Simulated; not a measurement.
# LiF (Fm-3m): Pt_Li, q = −1, part 2 of 2

Aim: the structure, spin and electronic states of Pt_Li in LiF (Fm-3m) with charge −1. The model is a cell of 54 host atoms with 1 Li taken out and 1 Pt put in.

Plane-wave PAW DFT, PBEsol; relaxation and single points of a defect supercell at fixed charge in a uniform background.

So far. Step 2 (Relaxation, PBEsol): After 100 cycles the residual stands at 0.088, against 0.15 at cycle 51 and a least value of 0.011. The cap of 100 cycles in the input ended the loop.

## 4. Levels and charges at this geometry

Level of this step: plane-wave PAW DFT, PBEsol; single point of a charged defect supercell on the structure relaxed with PBEsol; PAW set soft_1.

Defect states can disperse in a cell of this size, so the energy is taken again at a 2×2×2 shifted mesh, on the relaxed structure. This run also reports how far each state near the gap is spread.

The sampling is now a 2×2×2 shifted mesh.

Contents of qm1.point/input.yaml:

```yaml
crystal:
  checkpoint: "../qm1.relax_smeared.run"
  host: checkpoint
total_charge: -1
basis:
  ecutwfc: 420
  xc_grid: 2
hamiltonian:
  xc: pbesol
  pseudopotentials: { kind: paw, paw: { folder: soft_1 }, xc_functional: pbe }
kpoints:
  mp_grid: { grid: [2, 2, 2], shift: [0.5, 0.5, 0.5] }
scf:
  occupations: { method: fermi_dirac, width: 0.01 }
  max_iter: 100
output:
  forces: true
  eigenvalues: true
  charged_corrections:
    epsilon: 2.09
    static_epsilon: 9.46
    defect_position: [0.666667, 0.666667, 0.333333]
  eigenstates: { localisation: true }
  populations: true
  band_densities: [{ bands: [v1, v1] }, { bands: [c1, c1] }]
  write_density: true
  write_potential: true
  volumetric_format: npy
checkpoint:
  read: "../qm1.relax_smeared.run"
  write: "../qm1.point.run"
  compress: false
  write_wavefunctions: false
  write_every: 100000
```

On the command line:

```
$ dft run input.yaml --threads 4 --pin off --max-ram 7536MiB --backend cpu --events-out ev --progress --plain --runs-dir out
```

Numbers of over 12 decimals in the logs are rounded to 6 here.

Output:

```text
[...]
crystal.checkpoint: the structure is that of <dir>, a `relax` run, at its step 12: its result, under pbesol at a charge of -1 e; 54 atoms read, 0 with a starting moment; crystal.structure_sha256 for this input is
[...]
Crystal: 54 atoms, lattice volume = 434.138 Å³
Basis set: ecut = 420 eV, 8441 PW (Γ), exchange–correlation on 120×120×120 points (8 copies of the dense FFT grid, shifted against one another)
Bands: 197, of which v1, the nominal top of the filled ones, is band 143 counted from 1 (142 counted from 0)
Symmetry: 1 space group operations
[...]
k-points: 4 of 8 (time reversal used)
[...]
Stability of the state it starts from, as read at its close in the unpolarized treatment: not read negative (Ritz values of 1 − χ₀K, real part plus size of imaginary part, from 1.1 to 1.8, by its mixing steps under no symmetry)
[...]
iter 1 solved again at ethr=1.05e-6 eV; its pass at ethr=3.10e-3 eV (dr2=3.01e-3 eV) is discarded
[...]
SCF iter   6: F=-39343.079373 eV  HF=-39343.079373 eV  |F-HF|=2.65e-8  |Δ(HF+E_count)|=   2.10e-7  Δρ=3.92e-6  dr2=5.88e-8  ethr=3.50e-11  ⟨swp⟩=14.2  Hψ=5864  notcnv=0
SCF 1 converged in 6 iterations: F = -39343.079373 eV  dr2 = 5.88e-8
[...]
SCF converged after 6 iterations
Free energy (F): -39343.079373 eV
[...]
Internal energy: -39343.079373 eV  (E = F + TS)
E sigma→0 (E₀):  -39343.079373 eV
Fermi energy:    7.987000 eV
[...]
--- Forces (eV/Å), atoms counted from 1 ---
  atom   1  Li     0.00319126     0.00013558     0.00701051
  atom   2  F     -0.01091272     0.00107565    -0.00161477
  [... 12 atoms left out ...]
  atom  15  Li     0.00236676     0.00299031     0.00175922
  [... 12 atoms left out ...]
  atom  28  F      0.01450043     0.01196013     0.02676454
  [... 3 atoms left out ...]
  atom  32  F      0.00877469     0.00357650     0.00953843
  atom  33  Li     0.00197455    -0.00239480    -0.00081849
  atom  34  F      0.04781059    -0.02938060    -0.03192859
  [... 9 atoms left out ...]
  atom  44  F     -0.05614249     0.00207858     0.00093848
  [... 1 atom left out ...]
  atom  46  F     -0.01316920    -0.00327258    -0.01036266
  atom  47  Li     0.00255745    -0.00814098     0.00486705
  [... 2 atoms left out ...]
  atom  50  F     -0.01066991    -0.00922949    -0.01141022
  atom  51  Pt    -0.02816790     0.00411107    -0.00040926
  [... 3 atoms left out ...]
  max |Σ_I F_I| component: 1.23e-4 eV/Å
--- Charged-cell corrections in eV (Makov–Payne, q = -1.000 e, ε = 2.090 of the electrons, 9.460 with the ions) ---
[...]
E_corr1          = +1.314032  (monopole, q²α_M/2εL)
  F Makov-Payne    = n/a  (the rows are of the electrons' constant alone; dft place-levels tells what screens the charge)
[...]
--- Band table (eV) ---
[...]
[... further k-points left out ...]
--- Löwdin populations: 54 sites ---
  site symbol       q [e]
     0     Li      2.2233
     1      F      7.7218
  [... 12 atoms left out ...]
    14     Li      2.2386
  [... 12 atoms left out ...]
    27      F      7.7250
  [... 3 atoms left out ...]
    31      F      7.7249
    32     Li      2.2386
    33      F      7.5789
  [... 9 atoms left out ...]
    43      F      7.6247
  [... 1 atom left out ...]
    45      F      7.7251
    46     Li      2.2387
  [... 2 atoms left out ...]
    49      F      7.7252
    50     Pt     18.0574
  [... 3 atoms left out ...]
  spilling = 0.005959 (of n_electrons = 286.000000)
--- Band densities, each state counted as filled ---
  window                                       electrons  max residual (eV)  cut levels
  bands: [v1, v1]                               2.000000             1.9e-9           0
  bands: [c1, c1]                               2.000000             6.7e-5           0
```

Elapsed: 28 s, on 4 threads of Arm Neoverse V1, shared host; peak memory 1.9 GiB.

Under PBEsol at a 2×2×2 shifted mesh the largest force component on this structure is 0.06 eV/Å.

From eigenstates.tsv, first k-point; energies on the run's zero. The participation number counts the atoms that a state is spread over, of 54; bands count from 0.

```csv
spin,band,energy (eV),occupation,participation,largest share on,share
both,137,2.127,2.00,9.8,F28,0.12
both,138,5.796,2.00,1.5,Pt51,0.81
both,139,5.816,2.00,1.6,Pt51,0.77
both,140,5.819,2.00,1.7,Pt51,0.77
both,141,6.723,2.00,2.7,Pt51,0.60
both,142,6.791,2.00,1.6,Pt51,0.79
both,143,9.172,0.00,4.6,Pt51,0.42
both,144,11.299,0.00,47.9,F6,0.04
both,145,11.760,0.00,23.9,Pt51,0.12
both,146,11.848,0.00,17.1,Pt51,0.15
both,147,12.113,0.00,32.6,F44,0.08
```

Under PBEsol at the first k-point of a 2×2×2 shifted mesh, the highest filled state is spread over 2 of 54 atoms, and the lowest empty one, 2.38 eV above it, is spread over 5 of 54 atoms.

Löwdin populations of the atoms near the centre, and their excess over far atoms of the same element, which can also hold differences between inequivalent host sites (the log counts sites from 0):

```csv
atom,distance from the centre (Å),electrons,excess
Pt51,0.32,18.057,-
F44,1.83,7.625,-0.098
F34,2.29,7.579,-0.143
F28,2.45,7.725,0.003
F46,2.45,7.725,0.003
F32,2.46,7.725,0.003
F50,2.47,7.725,0.003
Li47,2.75,2.239,0.015
```

Smooth density of the highest filled band in the ac plane at fractional y = 0.667, through the centre, with atoms of Li and Pt within 0.45 Å of it.

Ten steps, logarithmic in the rise over the least value, from '_' (0.00 × 1e-1 Å⁻³) to '@' (9.46 × 1e-1 Å⁻³), each cell a mean:
```
________________________________________________
________________________________________________
________________________________________________
________________________________________________
________________________________________________
________________________________________________
________________________________________________
________________________________________________
________________________________________________
____________________..______......______________
____________________..::::__..::::..____________
____________________..--==--::====--..__________
____________________..--**##++####++::__________
______________________::**@@@@%%@@%%==..________
________________________--##@@@@@@@@++..________
__________________________..++####**--__________
__________________________..--==::==--..________
__________________________..::==::--==::________
____________________________..::..__::::..______
________________________________________________
________________________________________________
________________________________________________
________________________________________________
________________________________________________
```
Columns run along a (8.5 Å), rows up along c (8.5 Å). Atoms in or near the plane, at fractional coordinates: Li at (0.00, 0.99), Li at (0.99, 0.33), Li at (0.00, 0.66), Li at (0.33, 0.00), Li at (0.34, 0.33), Li at (0.34, 0.66), Li at (0.66, 0.99), Pt at (0.64, 0.36), Li at (0.68, 0.66).

Smooth density of the lowest empty band in the ac plane at fractional y = 0.667, through the centre, with atoms of Li and Pt within 0.45 Å of it.

Values in Å⁻³, 13 rows by 16 columns, each cell a mean:
```
0.00 0.00 0.00 0.00 0.00 0.00 0.00 0.00 0.00 0.00 0.00 0.00 0.00 0.00 0.00 0.00
0.00 0.00 0.00 0.00 0.00 0.00 0.00 0.00 0.00 0.00 0.00 0.00 0.00 0.00 0.00 0.00
0.00 0.00 0.00 0.00 0.00 0.00 0.00 0.00 0.00 0.00 0.00 0.00 0.00 0.00 0.00 0.00
0.00 0.00 0.00 0.00 0.00 0.00 0.00 0.00 0.00 0.00 0.00 0.00 0.00 0.00 0.00 0.00
0.00 0.00 0.00 0.00 0.00 0.00 0.00 0.01 0.01 0.01 0.00 0.00 0.00 0.00 0.00 0.00
0.00 0.00 0.00 0.00 0.00 0.00 0.01 0.02 0.03 0.03 0.02 0.01 0.00 0.00 0.00 0.00
0.00 0.00 0.00 0.00 0.00 0.00 0.01 0.02 0.04 0.07 0.04 0.02 0.01 0.00 0.00 0.00
0.00 0.00 0.00 0.00 0.00 0.00 0.01 0.01 0.01 0.12 0.21 0.07 0.01 0.01 0.00 0.00
0.00 0.00 0.00 0.00 0.00 0.00 0.00 0.01 0.01 0.06 0.32 0.24 0.02 0.01 0.01 0.00
0.00 0.00 0.00 0.00 0.00 0.00 0.00 0.01 0.01 0.04 0.21 0.38 0.14 0.04 0.01 0.00
0.00 0.00 0.00 0.00 0.00 0.00 0.00 0.00 0.00 0.01 0.04 0.07 0.06 0.03 0.01 0.00
0.00 0.00 0.00 0.00 0.00 0.00 0.00 0.00 0.00 0.00 0.01 0.01 0.01 0.01 0.01 0.00
0.00 0.00 0.00 0.00 0.00 0.00 0.00 0.00 0.00 0.00 0.00 0.00 0.00 0.00 0.00 0.00
```
Columns run along a (8.5 Å), rows up along c (8.5 Å). Atoms in or near the plane, at fractional coordinates: Li at (0.00, 0.99), Li at (0.99, 0.33), Li at (0.00, 0.66), Li at (0.33, 0.00), Li at (0.34, 0.33), Li at (0.34, 0.66), Li at (0.66, 0.99), Pt at (0.64, 0.36), Li at (0.68, 0.66).

Valence density in the ac plane at fractional y = 0.667, through the centre, with atoms of Li and Pt within 0.45 Å of it. It is the smooth field of the valence electrons, not physical close to the nuclei.

Ten steps, logarithmic in the rise over the least value, from '0' (0 e/Å³) to '9' (10 e/Å³), each cell a mean:
```
873000168710001686000005
441000014410000243000000
000001100000010000000100
000000100000000000000000
001000000000000000110000
000000000000000100010001
520000365100002652000036
961000488500002786100038
872000278610000687300016
441000014410110145200001
000001000001122110000100
000000000012344321000000
000000000012467653100000
000000010002478985310001
500000266201369998420046
850000279710258998631058
861000058730135888631027
540000014520012466531002
000000000000001233321000
000000000000000012210000
001000000010000001210000
100100110001001100110001
620000366100004651000026
961000489600004885000027
```
Columns run along a (8.5 Å), rows up along c (8.5 Å). Atoms in or near the plane, at fractional coordinates: Li at (0.00, 0.99), Li at (0.99, 0.33), Li at (0.00, 0.66), Li at (0.33, 0.00), Li at (0.34, 0.33), Li at (0.34, 0.66), Li at (0.66, 0.99), Pt at (0.64, 0.36), Li at (0.68, 0.66).

From the caveats of place-levels on the PBEsol run of this state at a 2×2×2 shifted mesh, each cut to its opening words:

- charge −1: its alignment with the host at atomic sites is doubtful: the cell is too small to show whether the defect's potential has decayed: take a larger one
- charge −1: the far atoms show a dipole or second moment of the defect's charge, for which the correction takes or leaves out 0.67 eV: further moments aren't read, and the [...]

## 5. Results

| Quantity | Value |
| --- | --- |
| charge | −1 |
| total moment | none, the run has no spin polarisation |
| energy gained in the first finished relaxation of this state as set up | 7.67 eV, from the randomly displaced start |
| largest displacement from the ideal sites | 0.47 Å |
| neighbours of Pt51 | F 1.96, F 2.16, F 2.50, F 2.50, F 2.50, F 2.50 Å |
| correction by place-levels, image charge and alignment (PBEsol) | -0.47 eV |
| move of Pt51 off its site | 0.33 Å |
| highest filled state at the first k-point | spread over 2 of 54 atoms |
| lowest empty state at the first k-point | 2.38 eV above it, spread over 5 of 54 atoms |

In words: At charge −1 the cell relaxes by 7.67 eV from its start (a figure that depends in part on that start) in its first finished relaxation; after the last one (PBEsol) atoms stand up to 0.47 Å from the ideal sites; at the first k-point the highest filled state is spread over 2 of 54 atoms and the lowest empty one lies 2.38 eV above it. place-levels (PBEsol) holds charge −1 at 0 μB (lowest) and 2 μB (1.02 eV over the lowest), and puts (0/−1) at 5.58 eV above the valence top, with a gap of 9.06 eV. The energy fell by 7.670 eV from the randomly displaced start; against the sites as typed, F28 ends farthest off, by 0.47 Å, once the mean shift is taken out. Against a neutral run at the same places, place-levels reads the difference in charge as narrow (1.03 Å where it is widest against the cell, wide from 1.20 Å); the carrier so read can be that of either run. Fixed occupations did not converge here, and a width of 0.01 eV did. What this leaves open: the images are only 8.5 Å apart; PBEsol makes the gap too small and tends to spread out bound carriers; spin–orbit coupling, which can matter with heavy atoms, is left out.

[Logs are printed without paths, hosts, clocks, repeated set-up lines and the standing remarks that a program may print on its own settings, such as how far it seeks lower states.]

[Hosts, paths, dates, database ids (printed as entryN), source tags and the programs' standing remarks are cut or masked in the printed files.]

[A defect's name tells the site on which it was built; relaxed atoms can leave that site.]

[For some hosts the program warned that the k-mesh of the response run may be too coarse for force constants and the static dielectric constant; such warnings are not shown here.]
